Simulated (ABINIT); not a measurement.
# KF (Pm-3m): G0W0 in ABINIT against the screening cutoff in the self-energy

Wanted: the cheapest screening cutoff in the self-energy that holds the gap of KF (Pm-3m).

Main program and level: ABINIT 10.8.3; LDA and many-body steps on it, plane waves.

Most raw output is cut from this account.

### 1. Starting point

The structure is cubic, space group Pm-3m (No. 221). Conventional cell: a = 3.259 Å, b = 3.259 Å, c = 3.259 Å, α = 90.00°, β = 90.00°, γ = 90.00°. K has 8 F at 2.82 Å nearest. Nearest to F lie 8 K at 2.82 Å. Farther neighbours and most contacts between anions are not listed.

Coordinates:

```cif
data_structure
_symmetry_space_group_name_H-M 'P 1'
_symmetry_Int_Tables_number 1
_cell_length_a 3.2590
_cell_length_b 3.2590
_cell_length_c 3.2590
_cell_angle_alpha 90.000
_cell_angle_beta 90.000
_cell_angle_gamma 90.000
_cell_volume 34.61
loop_
_atom_site_label
_atom_site_type_symbol
_atom_site_fract_x
_atom_site_fract_y
_atom_site_fract_z
_atom_site_occupancy
K1 K 0.00000 0.00000 0.00000 1
F2 F 0.50000 0.50000 0.50000 1
```

The cell and positions are those that the Materials Project relaxed with its own functionals (PBE, PBE+U or r2SCAN), kept fixed. This is not the form that KF usually takes at ambient conditions.

### 2. Screening, 4×4×4 mesh, 86 bands, screening to 176.9 eV

This step: ABINIT 10.8.3; RPA screening on LDA, plane waves, norm-conserving pseudopotentials.

The RPA dielectric matrix is built and inverted for each q.

File run.abi:

```
acell 3*1.0 Angstrom
rprim 
  3.258955000000 0.000000000000 0.000000000000
  0.000000000000 3.258955000000 0.000000000000
  0.000000000000 0.000000000000 3.258955000000
ntypat 2
znucl 19 9
natom 2
typat 1 2
xred 
  0.000000000000 0.000000000000 0.000000000000
  0.500000000000 0.500000000000 0.500000000000
pp_dirpath "pseudos"
pseudos "K.upf, F.upf"
ecut 36
ngkpt 4 4 4
nshiftk 1
shiftk 0 0 0
kptopt 1
chksymbreak 0
istwfk *1
occopt 1
irdwfk 1
optdriver 3
nband 86
ecuteps 6.5
inclvkb 2
awtr 1
symchi 1
indata_prefix "in"
outdata_prefix "out"
tmpdata_prefix "tmp"
```

Started as:

```
OMP_NUM_THREADS=1 mpirun -n 4 abinit run.abi > log
```

Elapsed: 12 s, on 4 MPI ranks of Arm Neoverse V2, shared host; peak memory 0.58 GiB; 48 s of CPU time.

Numbers from this step:

| Property | Result |
| --- | --- |
| ε∞ with local fields, on this mesh, along the program's q direction | 2.103 |
| the same without local fields | 2.316 |
| plasma frequency | 25.25 eV |
| plane waves in the screening matrix | 179 |

Local fields lower ε∞ by 9 %. On a Γ-centred mesh this coarse the value itself is usually too large, while a short band sum pulls it down.

### 3. 0.7 Ha

This step: G0W0 on LDA, plane waves, norm-conserving pseudopotentials.

run.abi, as its differences from that of step 2:

```diff
@@ -23,8 +23,17 @@
 irdwfk 1
-optdriver 3
+optdriver 4
 nband 86
-ecuteps 6.5
-inclvkb 2
-awtr 1
-symchi 1
+gwcalctyp 0
+ecutsigx 36
+symsigma 1
+nkptgw 2
+kptgw 
+  0.5000000000 0.5000000000 0.0000000000
+  0.0000000000 0.0000000000 0.0000000000
+bdgw 
+  6 10
+  6 11
+ecuteps 0.7
+irdscr 1
+ppmodel 1
 indata_prefix "in"
```

Elapsed: 2.3 s, on 4 MPI ranks; peak memory 0.13 GiB.

This step gave:

| Property | Result |
| --- | --- |
| G0W0 gap on the points computed | 12.32 eV |
| starting gap on the mesh | 5.937 eV |
| k of the valence top | 0.5, 0.5, 0 |
| k of the conduction bottom | 0, 0, 0 |
| Z at the valence top | 0.887 |
| Z at the conduction bottom | 0.902 |
| least direct G0W0 gap on the computed points | 12.34 eV |

### 4. 1.3 Ha

run.abi, as its differences from that of step 3:

```diff
@@ -35,3 +35,3 @@
   6 11
-ecuteps 0.7
+ecuteps 1.3
 irdscr 1
```

It took 2.3 s on 4 MPI ranks; peak memory 0.13 GiB; 8.9 s of CPU time.

Numbers from this step:

```
G0W0 gap on the points computed              : 11.14 eV
starting gap on the mesh                     : 5.937 eV
k of the valence top                         : 0.5, 0.5, 0
k of the conduction bottom                   : 0, 0, 0
Z at the valence top                         : 0.855
Z at the conduction bottom                   : 0.894
least direct G0W0 gap on the computed points : 11.18 eV
```

### 5. 2.3 Ha

The self-energy is evaluated for the states that the input lists, and the levels follow from it, in one-shot runs by the linearised quasiparticle equation.

run.abi, as its differences from that of step 4:

```diff
@@ -35,3 +35,3 @@
   6 11
-ecuteps 1.3
+ecuteps 2.3
 irdscr 1
```

Run time: 2.8 s. Hardware: 4 MPI ranks; peak memory 0.14 GiB.

This step gave:

| Item | Value |
| --- | --- |
| G0W0 gap on the points computed | 10.56 eV |
| starting gap on the mesh | 5.937 eV |
| k of the valence top | 0.5, 0.5, 0 |
| k of the conduction bottom | 0, 0, 0 |
| least direct G0W0 gap on the computed points | 10.60 eV |

The gap on the mesh goes from 5.94 eV to 10.56 eV, a correction of +4.62 eV.

### 6. 3.2 Ha

run.abi, as its differences from that of step 5:

```diff
@@ -35,3 +35,3 @@
   6 11
-ecuteps 2.3
+ecuteps 3.2
 irdscr 1
```

Run time: 3.4 s. Hardware: 4 MPI ranks; peak memory 0.55 GiB; 13 s of CPU time.

Numbers from this step:

- G0W0 gap on the points computed: 10.02 eV
- starting gap on the mesh: 5.937 eV
- k of the valence top: 0.5, 0.5, 0
- k of the conduction bottom: 0, 0, 0
- least direct G0W0 gap on the computed points: 10.08 eV

Against the run before, the gap moves by −0.534 eV.

### 7. 4.9 Ha

run.abi, as its differences from that of step 6:

```diff
@@ -35,3 +35,3 @@
   6 11
-ecuteps 3.2
+ecuteps 4.9
 irdscr 1
```

Run time: 4.4 s. Hardware: 4 MPI ranks; peak memory 0.51 GiB; 17 s of CPU time.

This step gave:

- G0W0 gap on the points computed: 9.94 eV
- starting gap on the mesh: 5.937 eV
- k of the valence top: 0.5, 0.5, 0
- k of the conduction bottom: 0, 0, 0
- least direct G0W0 gap on the computed points: 10.00 eV

Against the run before, the gap moves by −0.082 eV.

### 8. 6.5 Ha

run.abi, as its differences from that of step 7:

```diff
@@ -35,3 +35,3 @@
   6 11
-ecuteps 4.9
+ecuteps 6.5
 irdscr 1
```

Run time: 6.5 s. Hardware: 4 MPI ranks; peak memory 0.61 GiB; 26 s of CPU time.

Numbers from this step:

```yaml
g0w0_gap_on_the_points_computed: 9.883 eV
starting_gap_on_the_mesh: 5.937 eV
k_of_the_valence_top: 0.5, 0.5, 0
k_of_the_conduction_bottom: 0, 0, 0
least_direct_g0w0_gap_on_the_computed_points: 9.948 eV
```

Against the run before, the gap moves by −0.057 eV.

### 9. The runs together

Times are wall times on 4 MPI ranks of Arm Neoverse V2, shared host, good to a factor of about two. A run's time includes the screening step that it read.

| run | mesh | bands | screening cutoff (eV) | DFT gap (eV) | gap on the mesh (eV) | direct (eV) | ε∞ used | time |
| --- | --- | --- | --- | --- | --- | --- | --- | --- |
| 0.7 Ha | 4×4×4 | 86 | 19 | 5.937 | 12.319 | 12.340 | 2.10 | 14 s |
| 1.3 Ha | 4×4×4 | 86 | 35.4 | 5.937 | 11.143 | 11.178 | 2.10 | 14 s |
| 2.3 Ha | 4×4×4 | 86 | 62.6 | 5.937 | 10.556 | 10.601 | 2.10 | 15 s |
| 3.2 Ha | 4×4×4 | 86 | 87.1 | 5.937 | 10.022 | 10.081 | 2.10 | 16 s |
| 4.9 Ha | 4×4×4 | 86 | 133.3 | 5.937 | 9.940 | 10.002 | 2.10 | 17 s |
| 6.5 Ha | 4×4×4 | 86 | 176.9 | 5.937 | 9.883 | 9.948 | 2.10 | 19 s |

### 10. What came out

```
0.7 Ha       : 12.319 eV
1.3 Ha       : 11.143 eV
2.3 Ha       : 10.556 eV
3.2 Ha       : 10.022 eV
4.9 Ha       : 9.940 eV
6.5 Ha       : 9.883 eV
known limits : not at the basis limit; coarse k mesh
```

The setting moved: screening cutoff in the self-energy. From 0.7 Ha to 6.5 Ha the gap moves by −2.44 eV. The last step still moves it by −0.057 eV. Bands and screening cutoff are coupled, so a series along one setting does not show full convergence. Bands and cutoff are finite, so the gap is not at the basis limit. The miss can reach some tenths of an eV and take either sign; the mesh is an error of its own. In the G0W0 runs levels were corrected at 2 k points alone, so a gap called «on the mesh» is the least over those, and an edge elsewhere would be missed. The 4×4×4 mesh is coarse for this cell, which bears on the long-range parts of exchange and screening.

[Paths, hosts, dates, memory and timing lines, banners, echoed tables and standing remarks are left out of the program output.]

[Logs are printed without paths, hosts, clocks, repeated set-up lines and the standing remarks that a program may print on its own settings, such as how far it seeks lower states.]

[Runs of the session that timed out or met a known fault of the program may be left out.]

[Hosts, paths, dates, database ids (printed as entryN), source tags and the programs' standing remarks are cut or masked in the printed files.]

[G0W0 gaps are taken among the corrected bands and points alone; a level outside them can change the order at an edge.]

[Where the unnamed code stands beside ABINIT at settings called matched, ABINIT's density can come from a denser mesh and the files from another edition; pairs whose starting gaps differed by over 0.03 eV were left out, so agreement reads better than it is.]
